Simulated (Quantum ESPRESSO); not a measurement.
# Grüneisen parameters and expansion of CaS (Fm-3m), part 3 of 8

Aim: how the vibrations of CaS shift with volume, and the expansion that follows.

Experimental results on record:
- heat capacity C_P per formula unit 47.4 J/mol/K near room temperature (given in “High-Throughput Prediction of Finite-Temperature Properties using the Quasi-Harmonic Approximation”, 2016, arXiv:1603.06924)

Quantum ESPRESSO 7.5; DFT LDA, scalar-relativistic, plane waves, GBRV ultrasoft pseudopotentials.

So far. Step 2 (Probe on a coarse mesh): The start is under -3.8 GPa at this level and looks like an insulator or semiconductor on this mesh. Step 3 (Finding the static equilibrium): After the last step pw.x solved the final cell once more on a basis chosen for it, which moves the energy without moving the atoms.

The database entry behind the starting cell differs from later determinations by our own check (0.1 to 0.3 % short, probably kX units), so it need not match the best structure at ambient conditions.

### Step 4. Self-consistent run

A tight ground state at this cell gives the energy of this member; its pressure is the stress at this cutoff, which can carry an offset from the finite basis.

The input, scf.in:

```
&control
   calculation = 'scf'
   prefix = 'x'
   outdir = './tmp'
   pseudo_dir = './pseudo'
   tprnfor = .true.
   tstress = .true.
/
&system
   ibrav = 0
   nat = 2
   ntyp = 2
   ecutwfc = 40.0
   ecutrho = 240.0
   occupations = 'fixed'
   nbnd = 10
/
&electrons
   conv_thr = 1.0d-12
   mixing_beta = 0.7
   electron_maxstep = 100
/
ATOMIC_SPECIES
 Ca     40.0780  Ca.upf
 S      32.0600  S.upf
CELL_PARAMETERS angstrom
     0.000000000    2.781581266    2.781581266
     2.781581266    0.000000000    2.781581266
     2.781581266    2.781581266    0.000000000
ATOMIC_POSITIONS crystal
 Ca     0.000000000   0.000000000   0.000000000
 S      0.500000000   0.500000000   0.500000000
K_POINTS automatic
 8 8 8 0 0 0
```

Run with:

```console
$ OMP_NUM_THREADS=1 mpirun -n 4 pw.x -nk 4 -in scf.in > scf.out
```

Log:

```text
[banner, memory and clock lines left out]
Program PWSCF v.7.5

     Message from routine setup:
     using ibrav=0 with symmetry is DISCOURAGED, use correct ibrav instead

     G-vector sticks info

     bravais-lattice index     =            0
     lattice parameter (alat)  =       7.4337  a.u.
     unit-cell volume          =     290.4704 (a.u.)^3
     number of atoms/cell      =            2
     number of atomic types    =            2
     number of electrons       =        16.00
     number of Kohn-Sham states=           10
     kinetic-energy cutoff     =      40.0000  Ry
     charge density cutoff     =     240.0000  Ry
     scf convergence threshold =      1.0E-12
     mixing beta               =       0.7000
     number of iterations used =            8  plain     mixing
     Exchange-correlation=  SLA  PZ   NOGX NOGC
                           (   1   1   0   0   0   0   0)

     celldm(1)=   7.433710  celldm(2)=   0.000000  celldm(3)=   0.000000
     celldm(4)=   0.000000  celldm(5)=   0.000000  celldm(6)=   0.000000

     crystal axes: (cart. coord. in units of alat)
               a(1) = (   0.000000   0.707107   0.707107 )
               a(2) = (   0.707107   0.000000   0.707107 )
               a(3) = (   0.707107   0.707107   0.000000 )

     reciprocal axes: (cart. coord. in units 2 pi/alat)
               b(1) = ( -0.707107  0.707107  0.707107 )
               b(2) = (  0.707107 -0.707107  0.707107 )
               b(3) = (  0.707107  0.707107 -0.707107 )

     PseudoPot. # 1 for Ca read from file:
     ./pseudo/Ca.upf
     Pseudo is Ultrasoft + core correction, Zval = 10.0
     Using radial grid of  845 points,  6 beta functions with:
                l(1) =   0
                l(2) =   0
                l(3) =   1
                l(4) =   1
                l(5) =   2
                l(6) =   2
     Q(r) pseudized with  8 coefficients,  rinner =    1.500   1.500   1.500
                                                       1.500   1.500

     PseudoPot. # 2 for S  read from file:
     ./pseudo/S.upf
     Pseudo is Ultrasoft + core correction, Zval =  6.0
     Using radial grid of  907 points,  6 beta functions with:
                l(1) =   0
                l(2) =   0
                l(3) =   1
                l(4) =   1
                l(5) =   2
                l(6) =   2
     Q(r) pseudized with  8 coefficients,  rinner =    1.300   1.300   1.300
                                                       1.300   1.300

     atomic species   valence    mass     pseudopotential
     Ca               10.00    40.07800     Ca( 1.00)
     S                 6.00    32.06000     S ( 1.00)

     48 Sym. Ops., with inversion, found

   Cartesian axes

     site n.     atom                  positions (alat units)
         1        Ca     tau(   1) = (   0.0000000   0.0000000   0.0000000  )
         2        S      tau(   2) = (   0.7071068   0.7071068   0.7071068  )

     number of k points=    29
                       cart. coord. in units 2pi/alat
        k(    1) = (   0.0000000   0.0000000   0.0000000), wk =   0.0039062
        k(    2) = (   0.0883883   0.0883883  -0.0883883), wk =   0.0312500
        k(    3) = (   0.1767767   0.1767767  -0.1767767), wk =   0.0312500
        k(    4) = (   0.2651650   0.2651650  -0.2651650), wk =   0.0312500
        k(    5) = (  -0.3535534  -0.3535534   0.3535534), wk =   0.0156250
        k(    6) = (   0.1767767   0.0000000   0.0000000), wk =   0.0234375
        k(    7) = (   0.2651650   0.0883883  -0.0883883), wk =   0.0937500
        k(    8) = (   0.3535534   0.1767767  -0.1767767), wk =   0.0937500
        k(    9) = (  -0.2651650  -0.4419417   0.4419417), wk =   0.0937500
        k(   10) = (  -0.1767767  -0.3535534   0.3535534), wk =   0.0937500
        k(   11) = (  -0.0883883  -0.2651650   0.2651650), wk =   0.0937500
        k(   12) = (   0.0000000  -0.1767767   0.1767767), wk =   0.0468750
        k(   13) = (   0.3535534   0.0000000   0.0000000), wk =   0.0234375
        k(   14) = (   0.4419417   0.0883883  -0.0883883), wk =   0.0937500
        k(   15) = (  -0.1767767  -0.5303301   0.5303301), wk =   0.0937500
        k(   16) = (  -0.0883883  -0.4419417   0.4419417), wk =   0.0937500
[...]
k(   22) = (   0.3535534   0.1767767   0.0000000), wk =   0.0937500
        k(   23) = (  -0.2651650  -0.4419417   0.6187184), wk =   0.1875000
        k(   24) = (  -0.1767767  -0.3535534   0.5303301), wk =   0.0937500
        k(   25) = (  -0.1767767  -0.5303301   0.7071068), wk =   0.0937500
        k(   26) = (  -0.0883883  -0.4419417   0.6187184), wk =   0.1875000
        k(   27) = (   0.0000000  -0.3535534   0.5303301), wk =   0.0937500
        k(   28) = (  -0.7071068   0.1767767  -0.0000000), wk =   0.0468750
        k(   29) = (  -0.7071068   0.3535534   0.0000000), wk =   0.0234375

     Dense  grid:    18149 G-vectors     FFT dimensions: (  40,  40,  40)

     Smooth grid:     9841 G-vectors     FFT dimensions: (  30,  30,  30)

     Check: negative core charge=   -0.000001

     Initial potential from superposition of free atoms

     starting charge      15.9952, renormalised to      16.0000
     Starting wfcs are   14 randomized atomic wfcs

     per-process dynamical memory:    31.0 Mb

     Self-consistent Calculation

     iteration #  1     ecut=    40.00 Ry     beta= 0.70
     Davidson diagonalization with overlap
     ethr =  1.00E-02,  avg # of iterations =  2.3

     Threshold (ethr) on eigenvalues was too large:
     Diagonalizing with lowered threshold

     Davidson diagonalization with overlap
     ethr =  4.32E-04,  avg # of iterations =  1.9

     total energy              =     -99.31192732 Ry
     estimated scf accuracy    <       0.06501758 Ry

     iteration #  2     ecut=    40.00 Ry     beta= 0.70
     Davidson diagonalization with overlap
     ethr =  4.06E-04,  avg # of iterations =  2.7

     total energy              =     -99.32896910 Ry
     estimated scf accuracy    <       0.02197704 Ry

     iteration #  3     ecut=    40.00 Ry     beta= 0.70
     Davidson diagonalization with overlap
     ethr =  1.37E-04,  avg # of iterations =  2.6

     total energy              =     -99.33293513 Ry
     estimated scf accuracy    <       0.00050321 Ry

     iteration #  4     ecut=    40.00 Ry     beta= 0.70
     Davidson diagonalization with overlap
     ethr =  3.15E-06,  avg # of iterations =  9.4

     total energy              =     -99.33326093 Ry
     estimated scf accuracy    <       0.00069534 Ry

     iteration #  5     ecut=    40.00 Ry     beta= 0.70
     Davidson diagonalization with overlap
     ethr =  3.15E-06,  avg # of iterations =  2.6

     total energy              =     -99.33342289 Ry
     estimated scf accuracy    <       0.00000150 Ry

     iteration #  6     ecut=    40.00 Ry     beta= 0.70
     Davidson diagonalization with overlap
     ethr =  9.37E-09,  avg # of iterations =  6.4

     total energy              =     -99.33342761 Ry
     estimated scf accuracy    <       0.00000060 Ry

     iteration #  7     ecut=    40.00 Ry     beta= 0.70
     Davidson diagonalization with overlap
     ethr =  3.72E-09,  avg # of iterations =  2.8

     total energy              =     -99.33342774 Ry
     estimated scf accuracy    <       0.00000002 Ry

     iteration #  8     ecut=    40.00 Ry     beta= 0.70
     Davidson diagonalization with overlap
     c_bands:  1 eigenvalues not converged
     ethr =  1.03E-10,  avg # of iterations =  5.8

     total energy              =     -99.33342776 Ry
     estimated scf accuracy    <          1.8E-09 Ry

     iteration #  9     ecut=    40.00 Ry     beta= 0.70
     Davidson diagonalization with overlap
     ethr =  1.12E-11,  avg # of iterations =  3.0

     total energy              =     -99.33342776 Ry
     estimated scf accuracy    <          1.7E-10 Ry

     iteration # 10     ecut=    40.00 Ry     beta= 0.70
     Davidson diagonalization with overlap
     ethr =  1.08E-12,  avg # of iterations =  4.6

     total energy              =     -99.33342776 Ry
     estimated scf accuracy    <          1.4E-10 Ry

     iteration # 11     ecut=    40.00 Ry     beta= 0.70
     Davidson diagonalization with overlap
     ethr =  8.78E-13,  avg # of iterations =  2.1

     End of self-consistent calculation

          k = 0.0000 0.0000 0.0000 (  1243 PWs)   bands (ev):

   -32.0359 -13.2665 -13.2665 -13.2665  -4.9853   6.5579   6.5579   6.5579
    10.4986  10.4989

          k = 0.0884 0.0884-0.0884 (  1254 PWs)   bands (ev):

   -32.0333 -13.3037 -13.2692 -13.2692  -4.8536   5.8226   6.2870   6.2870
    10.5406  10.7527

          k = 0.1768 0.1768-0.1768 (  1245 PWs)   bands (ev):

   -32.0270 -13.3909 -13.2755 -13.2755  -4.5185   4.5388   5.7704   5.7704
    10.6891  11.3938

          k = 0.2652 0.2652-0.2652 (  1251 PWs)   bands (ev):

   -32.0206 -13.4751 -13.2819 -13.2819  -4.1508   3.5180   5.3641   5.3641
    11.1644  12.2591

          k =-0.3536-0.3536 0.3536 (  1224 PWs)   bands (ev):

   -32.0180 -13.5091 -13.2845 -13.2845  -3.9854   3.1286   5.2164   5.2164
    11.7058  12.6806

          k = 0.1768 0.0000 0.0000 (  1251 PWs)   bands (ev):

   -32.0324 -13.3017 -13.2766 -13.2766  -4.8194   5.5467   6.3262   6.3262
    10.0988  11.2376

          k = 0.2652 0.0884-0.0884 (  1249 PWs)   bands (ev):

   -32.0274 -13.3642 -13.2863 -13.2818  -4.5780   4.7010   5.8586   5.9822
    10.0703  11.5264

          k = 0.3536 0.1768-0.1768 (  1247 PWs)   bands (ev):

   -32.0211 -13.4429 -13.2927 -13.2912  -4.2505   3.8523   5.3226   5.5545
    10.5134  12.2611

          k =-0.2652-0.4419 0.4419 (  1229 PWs)   bands (ev):

   -32.0172 -13.4895 -13.3023 -13.2920  -4.0286   3.3514   5.0803   5.2793
    11.3031  12.6410

          k =-0.1768-0.3536 0.3536 (  1234 PWs)   bands (ev):

   -32.0181 -13.4794 -13.3078 -13.2846  -4.0692   3.4444   5.1657   5.2544
    11.4469  12.3075

          k =-0.0884-0.2652 0.2652 (  1245 PWs)   bands (ev):

   -32.0231 -13.4196 -13.3031 -13.2749  -4.3424   4.1025   5.4882   5.5365
    10.9416  11.4846

          k = 0.0000-0.1768 0.1768 (  1249 PWs)   bands (ev):

   -32.0294 -13.3463 -13.2874 -13.2685  -4.6637   5.0464   5.9029   6.0442
    10.6895  10.9007

          k = 0.3536 0.0000 0.0000 (  1243 PWs)   bands (ev):

   -32.0241 -13.3724 -13.3008 -13.3008  -4.4926   4.3752   5.9634   5.9634
     9.3391  11.8520

          k = 0.4419 0.0884-0.0884 (  1250 PWs)   bands (ev):

   -32.0191 -13.4159 -13.3154 -13.3106  -4.3101   4.0450   5.5091   5.7224
     9.4260  12.1214

          k =-0.1768-0.5303 0.5303 (  1236 PWs)   bands (ev):

   -32.0153 -13.4469 -13.3395 -13.3099  -4.1303   3.8669   4.9164   5.4390
[...]
k =-0.0884-0.4419 0.4419 (  1238 PWs)   bands (ev):

   -32.0149 -13.4482 -13.3588 -13.2993  -4.0606   3.7781   4.7431   5.2731
[...]
k = 0.0000-0.3536 0.3536 (  1243 PWs)   bands (ev):

[...]
k = 0.5303-0.0000 0.0000 (  1246 PWs)   bands (ev):

[...]
k =-0.0884-0.6187 0.6187 (  1236 PWs)   bands (ev):

[...]
k = 0.0000-0.5303 0.5303 (  1234 PWs)   bands (ev):

[...]
k =-0.7071 0.0000 0.0000 (  1234 PWs)   bands (ev):

[...]
k = 0.3536 0.1768 0.0000 (  1254 PWs)   bands (ev):

   -32.0223 -13.4042 -13.3136 -13.2862  -4.3656   4.1774   5.5781   5.5999
    10.1305  11.8702

          k =-0.2652-0.4419 0.6187 (  1241 PWs)   bands (ev):

   -32.0173 -13.4457 -13.3323 -13.2965  -4.1439   3.7920   5.0853   5.3284
    10.7015  12.4599

          k =-0.1768-0.3536 0.5303 (  1244 PWs)   bands (ev):

   -32.0152 -13.4635 -13.3368 -13.3032  -4.0488   3.6467   4.8808   5.2284
    11.4473  11.7893

          k =-0.1768-0.5303 0.7071 (  1240 PWs)   bands (ev):

   -32.0153 -13.4281 -13.3399 -13.3212  -4.2091   4.0238   5.3197   5.3631
     9.6231  12.2960

          k =-0.0884-0.4419 0.6187 (  1234 PWs)   bands (ev):

   -32.0133 -13.4221 -13.3697 -13.3268  -4.1179   4.1738   4.7258   5.2050
    10.4286  12.2316

          k = 0.0000-0.3536 0.5303 (  1237 PWs)   bands (ev):

   -32.0141 -13.4240 -13.3755 -13.3132  -4.0892   4.0268   4.7111   5.1725
    11.4039  11.5419

          k =-0.7071 0.1768-0.0000 (  1230 PWs)   bands (ev):

   -32.0125 -13.4257 -13.3508 -13.3433  -4.1926   4.2187   5.2209   5.2322
     9.4414  12.4068

          k =-0.7071 0.3536 0.0000 (  1232 PWs)   bands (ev):

   -32.0124 -13.3883 -13.3883 -13.3514  -4.1130   4.6019   4.6019   4.8164
    11.2699  11.2699

     highest occupied, lowest unoccupied level (ev):     6.5579    8.5310

!    total energy              =     -99.33342776 Ry
     estimated scf accuracy    <          7.7E-13 Ry

     The total energy is the sum of the following terms:
     one-electron contribution =     -25.45643033 Ry
     hartree contribution      =      18.19029027 Ry
     xc contribution           =     -20.31615151 Ry
     ewald contribution        =     -71.75113619 Ry

     convergence has been achieved in  11 iterations

     Forces acting on atoms (cartesian axes, Ry/au):

     atom    1 type  1   force =     0.00000000    0.00000000   -0.00000000
     atom    2 type  2   force =     0.00000000    0.00000000   -0.00000000

     Total force =     0.000000     Total SCF correction =     0.000000

     Computing stress (Cartesian axis) and pressure

          total   stress  (Ry/bohr**3)                   (kbar)     P=        0.05
   0.00000031   0.00000000   0.00000000            0.05        0.00        0.00
   0.00000000   0.00000031   0.00000000            0.00        0.05        0.00
   0.00000000   0.00000000   0.00000031            0.00        0.00        0.05

     XML data file, charge density, pseudopotentials, collected wavefunctions
```

The job ended after 4.4 s (4 MPI ranks of Arm Neoverse V1, shared host; 17 s of CPU time).

On a basis chosen for the relaxed cell the pressure is 0.005 GPa, small enough for phonons.

[end of part 3 of 8]

[Logs are printed without paths, hosts, clocks, repeated set-up lines and the standing remarks that a program may print on its own settings, such as how far it seeks lower states.]

[Hosts, paths, dates, database ids (printed as entryN), source tags and the programs' standing remarks are cut or masked in the printed files.]

[A step with changed settings may run another functional than the one named; its input shows which.]

[Of the runs on displaced cells, only some may be shown.]
